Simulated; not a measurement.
**Polarisability and absorbance of two-dimensional WS2 (model structure)**

Aim: how much light one layer of WS2 (model structure) absorbs, and at which energies. The cell was made here by substitution or stacking, whether or not such a phase is known.

Calculated with an electronic-structure code; DFT, PBE, plane-wave PAW, default files, scalar-relativistic, independent-particle optical response without local fields.

**1. The structure**

The cell holds 3 atoms: 1 W and 2 S. Cell: a = 3.234 Å, b = 3.234 Å, c = 30.036 Å, α = 90.0°, β = 90.0°, γ = 60.0°. All Mo replaced by W in a single layer of MoS2. Vacuum lies along c. The height across the vacuum is the one that the program set for its solve, not the one typed.

**2. Relaxation**

The structure was built or cut out here, so it is relaxed before any spectrum is computed.

This step: DFT, PBE, plane-wave PAW, default files, scalar-relativistic, relaxation.

The input, input.yaml:

```yaml
crystal:
  lattice:
    - [3.23372308, 0.0, 0.0]
    - [1.61686154, 2.80048634, 0.0]
    - [0.0, 0.0, 19.05749833]
  atoms:
    - { symbol: W, position: [0.33333333, 0.33333333, 0.5] }
    - { symbol: S, position: [0.0, 0.0, 0.41819555] }
    - { symbol: S, position: [0.66666667, 0.66666667, 0.58180445] }
  periodic: [true, true, false]
kpoints:
  mp_grid: { grid: [8, 8, 1] }
scf:
  occupations: { method: fermi_dirac, width: 0.05 }
hamiltonian:
  xc: pbe
  pseudopotentials: { kind: paw }
output:
  forces: true
  stress: true
relax:
  f_tol: 0.02
  max_steps: 50
  cell: {}
```

Command:

```console
> dft run input.yaml --threads 4 --pin off --max-ram 8192MiB --backend cpu --events-out ev --progress --plain --runs-dir out
```

Numbers of over 12 decimals in the logs are rounded to 6 here.

Log:

```text
Warning: crystal.periodic: the lattice vector that does not repeat stood 0.000° off the slab's normal, 19.057 Å along it as the deck builds it. The run solves the slab on a vector along the normal, 30.036 Å long, with every atom where it was (on the deck's vector they left 15.94 Å outside them, and the widest stretch free of ions among them is 1.56 Å). A fractional position that the run reports is one of the run's ce [...]
crystal.periodic: the lattice vector that does not repeat stood 0.000° off the slab's normal, 19.057 Å along it as the deck builds it. The run solves the slab on a vector along the normal, 30.036 Å long, with every atom where it was (on the deck's vector they left 15.94 Å outside them, and the widest stretch free of ions among them is 1.56 Å). A fractional position that the run reports is one of the run's cell, which [...]
Engine: dft, x86_64-unknown-linux-gnu
Pseudopotentials: kind: paw
Pseudopotential: W, paw, valence charge 14, recommended cutoff 420 eV (normal), W.paw
Pseudopotential: S, paw, valence charge 6, recommended cutoff 420 eV (normal), S.paw
Functional definition: PBE
  parameter kappa = 0.804
  parameter beta = 0.066725
  exchange = pbe_x(kappa = kappa, mu = beta*pi^2/3)
  correlation = pbe_c(beta = beta)
Crystal: 3 atoms, lattice volume = 272.006 Å³
Basis set: ecut = 420 eV, 5429 PW (Γ), exchange–correlation on 48×48×432 points (8 copies of the dense FFT grid, shifted against one another)
Bands: 17, of which v1, the nominal top of the filled ones, is band 13 counted from 1 (12 counted from 0)
Symmetry: 12 space group operations
Space group: P-3m1 (ITA 164), of the structure as read, at distance tolerance 6.5e-5 Å
k-points: 10 of 64
Non-local potential: W, projectors of the file, l = 0: 3, l = 1: 2, l = 2: 2, l = 3: 1
Non-local potential: S, projectors of the file, l = 0: 2, l = 1: 2, l = 2: 2
PAW form: soft (Blöchl's): semilocal exchange-correlation on the pseudo side does not see the compensation charge
PAW one-centre angular grid: W, 590 points (default); XC on 64 Gauss nodes
PAW one-centre angular grid: S, 110 points (default); XC on 64 Gauss nodes
Initial density: superposition of atomic densities (neutral atoms: chi_scale 0, normalization atom), corrected by the library's trained network
Initial wavefunctions: pseudopotential atomic-orbital guess
Functional: x = pbe(κ = 0.804, μ = 0.219515), c = pbe(β = 0.066725)
SCF iter   1: F=—  HF=-12190.526941 eV  |F-HF|=—  |Δ(HF+E_count)|=         —  Δρ=2.17e-3  dr2=9.03e-3  ethr=1.77e-3  ⟨swp⟩=14.9  Hψ=1642  notcnv=0
preconditioner: auto → LDOS  [insulator: Δε(μ)=0.139 eV  Ē_g=8.382 eV  σ=0.050 eV  W_gap=0.53  n_scr=16 (ndim 8)  ℏωp=9.6 eV  f_vac=0.767  D(μ)=2.13/eV (n_scr^D=10)  ε∞_Penn≈2.3  β→1.0]
SCF iter   2: F=—  HF=-12190.528818 eV  |F-HF|=—  |Δ(HF+E_count)|=   1.88e-3  Δρ=8.39e-4  dr2=2.49e-3  ethr=3.47e-5  ⟨swp⟩=3.1  Hψ=552  notcnv=0
SCF iter   3: F=—  HF=-12190.528337 eV  |F-HF|=—  |Δ(HF+E_count)|=   4.81e-4  Δρ=1.88e-4  dr2=1.02e-4  ethr=9.56e-6  ⟨swp⟩=3.7  Hψ=386  notcnv=0
SCF iter   4: F=—  HF=-12190.528352 eV  |F-HF|=—  |Δ(HF+E_count)|=   1.50e-5  Δρ=6.35e-5  dr2=1.26e-5  ethr=3.92e-7  ⟨swp⟩=3.5  Hψ=378  notcnv=0
SCF iter   5: F=—  HF=-12190.528316 eV  |F-HF|=—  |Δ(HF+E_count)|=   3.56e-5  Δρ=1.42e-5  dr2=3.11e-7  ethr=4.83e-8  ⟨swp⟩=3.1  Hψ=374  notcnv=0
SCF iter   6: F=-12190.528317 eV  HF=-12190.528317 eV  |F-HF|=1.82e-9  |Δ(HF+E_count)|=   1.23e-6  Δρ=3.42e-6  dr2=6.30e-8  ethr=3.85e-10  ⟨swp⟩=8.4  Hψ=978  notcnv=0
SCF 1 converged in 6 iterations: F = -12190.528317 eV  dr2 = 6.30e-8
  greatest PAW one-centre occupation: 1.000 electrons in one spin orbital (limit 2), on the W atom at site 0 (counted from 0), in its partial waves of l = 0
relax step   1: F+E_penalty+E_count = -12190.52831722 eV  Δ(F+E_penalty+E_count) = +0.000e0 eV  max|allowed force component| = 7.267e-2 eV/Å  Δτ_max = 0.0000 Å  P = -0.391 N/m  Ω = 272.006 Å³  fix = [c, alpha, beta]  reactions: c -0.000 N/m  (6 SCF iters, dr2 threshold 1.00e-7 eV, accepted)
Crystal: 3 atoms, lattice volume = 268.981 Å³
Basis set: ecut = 420 eV, 5345 PW (Γ), exchange–correlation on 48×48×432 points (8 copies of the dense FFT grid, shifted against one another)
Initial density: handed on by an earlier stage of this run
Initial wavefunctions: those handed on with the density
iter 1 solved again at ethr=1.48e-6 eV; its pass at ethr=3.10e-3 eV (dr2=3.86e-4 eV) is discarded
SCF iter   1: F=—  HF=-12190.531038 eV  |F-HF|=—  |Δ(HF+E_count)|=         —  Δρ=4.68e-4  dr2=3.35e-4  ethr=1.48e-6  ⟨swp⟩=5.2  Hψ=1753  notcnv=0
preconditioner: auto → LDOS  [metal: Δε(μ)=0.118 eV  Ē_g=8.389 eV  σ=0.050 eV  W_gap=0.45  n_scr=16 (ndim 8)  ℏωp=9.6 eV  f_vac=0.766  D(μ)=2.20/eV (n_scr^D=10)  β→1.0]
SCF iter   2: F=—  HF=-12190.531001 eV  |F-HF|=—  |Δ(HF+E_count)|=   3.74e-5  Δρ=1.47e-4  dr2=7.37e-5  ethr=1.29e-6  ⟨swp⟩=2.8  Hψ=332  notcnv=0
SCF iter   3: F=—  HF=-12190.531017 eV  |F-HF|=—  |Δ(HF+E_count)|=   1.56e-5  Δρ=4.05e-5  dr2=7.19e-6  ethr=2.83e-7  ⟨swp⟩=3.1  Hψ=367  notcnv=0
SCF iter   4: F=—  HF=-12190.531017 eV  |F-HF|=—  |Δ(HF+E_count)|=   1.17e-7  Δρ=1.32e-5  dr2=3.69e-7  ethr=2.77e-8  ⟨swp⟩=3.1  Hψ=352  notcnv=0
SCF iter   5: F=-12190.531017 eV  HF=-12190.531017 eV  |F-HF|=9.80e-8  |Δ(HF+E_count)|=   8.43e-8  Δρ=2.86e-6  dr2=1.48e-8  ethr=1.15e-9  ⟨swp⟩=7.4  Hψ=893  notcnv=0
SCF 2 converged in 5 iterations: F = -12190.531017 eV  dr2 = 1.48e-8
relax step   2: F+E_penalty+E_count = -12190.53101686 eV  Δ(F+E_penalty+E_count) = -2.700e-3 eV  max|allowed force component| = 2.324e-2 eV/Å  Δτ_max = 0.0163 Å  P = -0.174 N/m  Ω = 268.981 Å³  energy of the carried Pulay correction = +1.032e-4 eV  fix = [c, alpha, beta]  reactions: c -0.000 N/m  (5 SCF iters, dr2 threshold 3.00e-7 eV, accepted)
Crystal: 3 atoms, lattice volume = 268.433 Å³
iter 1 solved again at ethr=2.41e-7 eV; its pass at ethr=3.10e-3 eV (dr2=6.26e-5 eV) is discarded
SCF iter   1: F=—  HF=-12190.531115 eV  |F-HF|=—  |Δ(HF+E_count)|=         —  Δρ=6.67e-5  dr2=5.14e-5  ethr=2.41e-7  ⟨swp⟩=5.0  Hψ=1616  notcnv=0
preconditioner: auto → LDOS  [metal: Δε(μ)=0.119 eV  Ē_g=8.397 eV  σ=0.050 eV  W_gap=0.45  n_scr=16 (ndim 8)  ℏωp=9.6 eV  f_vac=0.766  D(μ)=2.18/eV (n_scr^D=10)  β→1.0]
SCF iter   2: F=—  HF=-12190.531142 eV  |F-HF|=—  |Δ(HF+E_count)|=   2.70e-5  Δρ=3.81e-5  dr2=5.89e-6  ethr=1.98e-7  ⟨swp⟩=2.8  Hψ=297  notcnv=0
SCF iter   3: F=—  HF=-12190.531129 eV  |F-HF|=—  |Δ(HF+E_count)|=   1.28e-5  Δρ=9.44e-6  dr2=7.36e-7  ethr=2.26e-8  ⟨swp⟩=3.3  Hψ=351  notcnv=0
SCF iter   4: F=—  HF=-12190.531129 eV  |F-HF|=—  |Δ(HF+E_count)|=   1.07e-7  Δρ=2.45e-6  dr2=4.43e-8  ethr=2.83e-9  ⟨swp⟩=3.1  Hψ=313  notcnv=0
SCF iter   5: F=-12190.531129 eV  HF=-12190.531129 eV  |F-HF|=2.76e-9  |Δ(HF+E_count)|=   3.48e-8  Δρ=4.77e-7  dr2=1.92e-9  ethr=1.69e-10  ⟨swp⟩=7.1  Hψ=851  notcnv=0
SCF 3 converged in 5 iterations: F = -12190.531129 eV  dr2 = 1.92e-9
relax step   3: F+E_penalty+E_count = -12190.53112896 eV  Δ(F+E_penalty+E_count) = -1.121e-4 eV  max|allowed force component| = 2.162e-3 eV/Å  Δτ_max = 0.0004 Å  P = -0.009 N/m  Ω = 268.433 Å³  energy of the carried Pulay correction = +1.220e-4 eV  fix = [c, alpha, beta]  reactions: c -0.000 N/m  (5 SCF iters, dr2 threshold 4.39e-8 eV, accepted)
Initial wavefunctions: pseudopotential atomic-orbital guess (no wavefunctions were taken with the density)
iter 1 solved again at ethr=2.00e-7 eV; its pass at ethr=3.10e-3 eV (dr2=5.19e-5 eV) is discarded
SCF iter   1: F=—  HF=-12190.530977 eV  |F-HF|=—  |Δ(HF+E_count)|=         —  Δρ=9.69e-6  dr2=3.73e-8  ethr=2.00e-7  ⟨swp⟩=6.7  Hψ=2538  notcnv=0
preconditioner: auto → LDOS  [metal: Δε(μ)=0.118 eV  Ē_g=8.398 eV  σ=0.050 eV  W_gap=0.45  n_scr=16 (ndim 8)  ℏωp=9.6 eV  f_vac=0.766  D(μ)=2.18/eV (n_scr^D=10)  β→1.0]
SCF iter   2: F=—  HF=-12190.531012 eV  |F-HF|=—  |Δ(HF+E_count)|=   3.45e-5  Δρ=1.31e-6  dr2=4.44e-9  ethr=1.43e-10  ⟨swp⟩=5.2  Hψ=578  notcnv=0
SCF iter   3: F=—  HF=-12190.531012 eV  |F-HF|=—  |Δ(HF+E_count)|=  8.62e-10  Δρ=4.32e-7  dr2=5.40e-10  ethr=1.71e-11  ⟨swp⟩=3.1  Hψ=363  notcnv=0
SCF iter   4: F=—  HF=-12190.531012 eV  |F-HF|=—  |Δ(HF+E_count)|=   2.73e-9  Δρ=8.88e-8  dr2=5.94e-11  ethr=2.08e-12  ⟨swp⟩=4.2  Hψ=463  notcnv=0
SCF iter   5: F=-12190.531012 eV  HF=-12190.531012 eV  |F-HF|=2.73e-10  |Δ(HF+E_count)|=  2.40e-10  Δρ=3.18e-8  dr2=1.56e-12  ethr=1.00e-12  ⟨swp⟩=10.8  Hψ=1244  notcnv=0
SCF 4 converged in 5 iterations: F = -12190.531012 eV  dr2 = 1.56e-12
relax step   4: F+E_penalty+E_count = -12190.53101185 eV  Δ(F+E_penalty+E_count) = +1.171e-4 eV  max|allowed force component| = 2.089e-3 eV/Å  Δτ_max = 0.0000 Å  P = -0.009 N/m  Ω = 268.433 Å³  fix = [c, alpha, beta]  reactions: c -0.000 N/m  stress off target by 9.34e-3 N/m on what of the cell is left free  SCF on the basis re-selected at this cell (its energy is not comparable with the rows above)  (5 SCF iters)
basis re-selected at this cell: Δ(F+E_penalty+E_count) = +1.171e-4 eV, ΔP = -0.000 N/m vs the last step (what re-selecting the basis moved, of the pressure what is left beyond the Pulay correction that the steps carried, after the strain that the cell walked since its last selection, with what the two solves' SCF thresholds leave and, on support functions, any second-order correction that the steps lacked; it is no m [...]
SCF converged after 5 iterations
Free energy (F): -12190.531012 eV
Harris-Foulkes:  -12190.531012 eV  (|F-HF|=2.73e-10)
Internal energy: -12190.512836 eV  (E = F + TS)
E sigma→0 (E₀):  -12190.521924 eV
Entropy (-TS):   -0.018176 eV (-6.059 meV/atom)
Fermi energy:    -4.840277 eV
--- Per-component energies (eV) ---
  E_band       = -622.374934
  E_kinetic    = 664.169867
  E_local      = -43130.077729  (includes V_loc(G=0)·N_el)
  E_nonlocal   = 57.549736
  E_hartree    = 21167.224174
  E_xc         = -460.956065
  E_vxc        = -413.411079  (∫ρ·V_xc dr)
  E_paw        = -9763.087495  (= ΣΔE_a)
  E_vpaw       = -135.053938  (= ΣTr[D̂ρ^β])
  E_aug_tail   = -0.000057  (compensation charges beyond the density's cutoff)
  E_ewald      = 19274.664733
  E_smearing   = -0.018176  (= −TS)
  E_closure    = 0.000000  (closes the sum)
  Σ components = -12190.531012   (vs F -12190.531012, Δ=0.00e0)
--- Forces (eV/Å), atoms counted from 1 ---
  atom   1  W     -0.00000000     0.00000000     0.00000000
  atom   2  S     -0.00000000     0.00000000     0.00208946
  atom   3  S      0.00000000    -0.00000000    -0.00208946
  max |Σ_I F_I| component: 4.63e-18 eV/Å
--- 2D stress c σ (N/m, compression-positive) ---
       -0.009339       0.000000      -0.000000
        0.000000      -0.009339      -0.000000
       -0.000000      -0.000000      -0.000000
  P = ½ c Tr σ = -0.0093 N/m
--- Relaxed structure (3 steps of the walk, 3 accepted, 1 SCFs on fresh bases) ---
  F+E_penalty+E_count = -12190.53101185 eV   max|allowed force component| = 2.089e-3 eV/Å   (the final SCF, on the basis selected at the relaxed cell)
  cell:  # Å, volume = 268.4333 Å³
    - [3.212419, 0.0, 0]
    - [1.606209, 2.782036, 0]
    - [0, 0, 30.035953]
  atoms:
    - { symbol: W, position: [0.333333, 0.333333, 0.317245] }
    - { symbol: S, position: [-6.628853708473793e-19, 0, 0.264784] }
    - { symbol: S, position: [0.666667, 0.666667, 0.369706] }
```

The job ended after 2.5 s (4 threads of Intel Xeon Platinum 8488C (Sapphire Rapids), shared host; peak memory 0.61 GiB).

With the open boundary the program solves in a cell lengthened to 30.0 Å along the normal; volumes below are of that cell.

Step by step:

| step | energy less that of the first step (eV) | largest force component (eV/Å) | volume (Å³) |
| --- | --- | --- | --- |
| 1 | 0.0000 | 0.0727 | 272.01 |
| 2 | -0.0027 | 0.0232 | 268.98 |
| 3 | -0.0028 | 0.0022 | 268.43 |
| 4* | -0.0027 | 0.0021 | 268.43 |

Relaxation steps marked * repeat the geometry before them on a plane-wave basis chosen anew for their cell, so energy and pressure can jump there.

The run keeps the 12 symmetry operations that it works with, so distortions that break them were not tested.

| cell as run | before | after | change |
| --- | --- | --- | --- |
| a (Å) | 3.234 | 3.212 | -0.7 % |
| b (Å) | 3.234 | 3.212 | -0.7 % |

The atoms that moved most (Å, along periodic axes as changes of fractional coordinates times the final cell, across vacuum about the mean position):

| atom | dx | dy | dz | length |
| --- | --- | --- | --- | --- |
| S3 | 0.000 | 0.000 | 0.017 | 0.017 |
| S2 | 0.000 | 0.000 | -0.017 | 0.017 |

Final coordinates:

```xyz
3
Lattice="3.2124 0.0000 0.0000 1.6062 2.7820 0.0000 0.0000 0.0000 30.0360" Properties=species:S:1:pos:R:3
W     1.6062    0.9273    9.5287
S     0.0000    0.0000    7.9530
S     3.2124    1.8547   11.1045
```

The relaxation ends with a largest force component of 0.0021 eV/Å.

**3. Ground state and bands**

The self-consistent density comes first; it also tells whether there is a gap, which decides the occupations and the need for a Drude term.

This step: DFT, PBE, plane-wave PAW, default files, scalar-relativistic, ground state.

The cell differs from the one that the last finished run ended in (c 30.036 → 18.150 Å).

The input, input.yaml:

```yaml
crystal:
  lattice:
    - [3.2124188433, 0.0, 0.0]
    - [1.6062094216, 2.7820363259, 0.0]
    - [0.0, 0.0, 18.15]
  atoms:
    - { symbol: W, position: [0.3333333333, 0.3333333333, 0.5] }
    - { symbol: S, position: [0.0, 0.0, 0.413184069] }
    - { symbol: S, position: [0.6666666667, 0.6666666667, 0.586815931] }
kpoints:
  mp_grid: { grid: [8, 8, 1] }
  band_path:
    path:
      - [0.0, 0.0, 0.0]
      - [0.0, -0.5, 0.0]
      - [0.33333333, -0.33333333, 0.0]
      - [0.0, 0.0, 0.0]
    npoints: 20
scf:
  occupations: { method: fermi_dirac, width: 0.05 }
  n_extra_bands: 7
hamiltonian:
  xc: pbe
  pseudopotentials: { kind: paw }
output:
  forces: true
  stress: true
  populations: true
  write_bands: true
  write_density: true
  write_potential: true
  elf: true
  volumetric_format: npy
```

Log:

```text
[...]
Crystal: 3 atoms, lattice volume = 162.208 Å³
Basis set: ecut = 420 eV, 3241 PW (Γ), exchange–correlation on 48×48×250 points (8 copies of the dense FFT grid, shifted against one another)
Bands: 20, of which v1, the nominal top of the filled ones, is band 13 counted from 1 (12 counted from 0)
Symmetry: 12 space group operations
[...]
k-points: 10 of 64
[...]
SCF iter   1: F=—  HF=-12190.530897 eV  |F-HF|=—  |Δ(HF+E_count)|=         —  Δρ=2.63e-3  dr2=1.07e-2  ethr=1.77e-3  ⟨swp⟩=9.1  Hψ=1373  notcnv=0  defer=5
[...]
SCF iter   6: F=-12190.531012 eV  HF=-12190.531012 eV  |F-HF|=2.12e-9  |Δ(HF+E_count)|=   7.11e-7  Δρ=4.74e-6  dr2=5.94e-8  ethr=3.85e-10  ⟨swp⟩=19.1  Hψ=1799  notcnv=0
SCF 1 converged in 6 iterations: F = -12190.531012 eV  dr2 = 5.94e-8
[...]
NSCF: frozen V_eff on 61 k-points
WARN: The input density's exchange-correlation potential varies sharply where the density is thin. Do not read a vacuum level from v_tot or v_xc, or from such a field of the output density. On a cell that repeats whose density bears no net charge and no dipole along the vacuum's axis use v_es (v_loc + v_h of the components); under efield.dipole_correction with no amplitude use v_es + v_field, which holds any external [...]
SCF converged after 6 iterations
Free energy (F): -12190.531012 eV
[...]
Internal energy: -12190.512838 eV  (E = F + TS)
E sigma→0 (E₀):  -12190.521925 eV
Entropy (-TS):   -0.018174 eV (-6.058 meV/atom)
Fermi energy:    0.698612 eV
[...]
--- Forces (eV/Å), atoms counted from 1 ---
  atom   1  W      0.00000000     0.00000000     0.00000000
  atom   2  S     -0.00000000    -0.00000000     0.00217979
  atom   3  S      0.00000000     0.00000000    -0.00217979
  max |Σ_I F_I| component: 4.63e-18 eV/Å
--- Stress (GPa, compression-positive) ---
       -0.005415      -0.000000      -0.000000
       -0.000000      -0.005415      -0.000000
       -0.000000      -0.000000      -0.006823
  P = ⅓ Tr σ = -0.0059 GPa (-0.059 kbar)
--- Band table (eV; the first three rows and the last of 10) ---
  k-point 0: bands = [... 9 lower, -2.5543, -0.1884, -0.1531, -0.1531, 0.0786, 0.0786, 4.0354, 4.0354, ... 3 higher]
  k-point 1: bands = [... 9 lower, -2.1112, -1.7267, -1.0660, -0.3020, 0.8067, 0.9821, 3.4265, 3.9670, ... 3 higher]
  k-point 2: bands = [... 9 lower, -3.2903, -1.9286, -1.5531, -0.8675, 1.3635, 1.5721, 3.4920, 4.0827, ... 3 higher]
  k-point 9: bands = [... 9 lower, -3.6971, -3.6539, -2.9987, 0.6018, 1.6952, 1.9559, 3.7402, 4.7802, ... 3 higher]
--- Löwdin populations: 3 sites ---
  site symbol       q [e]
     0      W     13.4869
     1      S      6.1419
     2      S      6.1419
  spilling = 0.008819 (of n_electrons = 26.000000)
```

Elapsed: 1.1 s, on 4 threads; peak memory 0.51 GiB.

The column dr2 measures how far the density is from self-consistency, as an energy; F and HF (Harris–Foulkes) agree once it is small.

Numbers from this step:

| Quantity | Value |
| --- | --- |
| free energy | -12190.5310 eV |
| Fermi energy | 0.6986 eV |
| electrons | 26 |
| symmetry operations | 12 |
| gap on the path | 0 eV |

There are states at the Fermi level within the smearing, so the occupations stay smeared and the carriers get a Drude term.

The electronic bands at the labelled points (eV, zero at the Fermi level; # counts the bands kept):

| point | #4 | #5 | #6 | #7 | #8 | #9 | #10 | #11 |
| --- | --- | --- | --- | --- | --- | --- | --- | --- |
| Γ | -3.25 | -0.89 | -0.85 | -0.85 | -0.62 | -0.62 | 3.34 | 3.34 |
| halfway | -3.99 | -2.63 | -2.25 | -1.57 | 0.67 | 0.87 | 2.79 | 3.38 |
| M | -4.35 | -3.24 | -2.20 | -2.02 | 1.53 | 2.23 | 3.73 | 4.01 |
| halfway | -4.45 | -4.03 | -3.35 | -0.76 | 1.29 | 1.76 | 2.95 | 4.20 |
| K | -4.20 | -4.20 | -4.06 | 0.63 | 0.63 | 0.79 | 3.58 | 3.58 |
| halfway | -3.82 | -3.71 | -2.45 | -0.72 | 0.00 | 1.43 | 2.53 | 3.60 |
| Γ | -3.25 | -0.89 | -0.85 | -0.85 | -0.62 | -0.62 | 3.34 | 3.34 |

ELF in the ca plane at fractional y = 0.000, with atoms of S within 0.2 Å of it. It is the smooth field of the valence electrons, not physical close to the nuclei.

Ten even steps from '0' (0.00) to '9' (0.93), each cell a mean:
```
00000000000014799725742110000000000000000000
00000000000002589988632234321000000000000000
00000000000000135666322257765200000000000000
00000000000000000122222268887410000000000000
00000000000000012344222258876310000000000000
00000000000001367887521246653100000000000000
00000000000013699867742222110000000000000000
00000000000014899604752100000000000000000000
```
Atoms in or near the plane, at fractional coordinates: S at (0.41, 0.00).

Valence density in the ca plane at fractional y = 0.000, with atoms of S within 0.2 Å of it. It is the smooth field of the valence electrons, not physical close to the nuclei.

Values in units of 1e-1 e/Å³, 5 rows by 16 columns, each cell a mean:
```
0.0 0.0 0.0 0.0 0.0 1.8 9.0 6.5 1.8 1.1 0.3 0.0 0.0 0.0 0.0 0.0
0.0 0.0 0.0 0.0 0.0 0.5 3.9 4.4 4.2 3.7 0.7 0.0 0.0 0.0 0.0 0.0
0.0 0.0 0.0 0.0 0.0 0.2 1.5 4.3 6.3 5.6 1.0 0.0 0.0 0.0 0.0 0.0
0.0 0.0 0.0 0.0 0.0 0.8 6.0 4.9 3.2 2.7 0.6 0.0 0.0 0.0 0.0 0.0
0.0 0.0 0.0 0.0 0.0 2.2 8.2 6.8 1.6 0.8 0.2 0.0 0.0 0.0 0.0 0.0
```
Atoms in or near the plane, at fractional coordinates: S at (0.41, 0.00).

(Part 1 of 2 ends here.)

[Logs are printed without paths, hosts, clocks, repeated set-up lines and the standing remarks that a program may print on its own settings, such as how far it seeks lower states.]

[Hosts, paths, dates, database ids (printed as entryN), source tags and the programs' standing remarks are cut or masked in the printed files.]
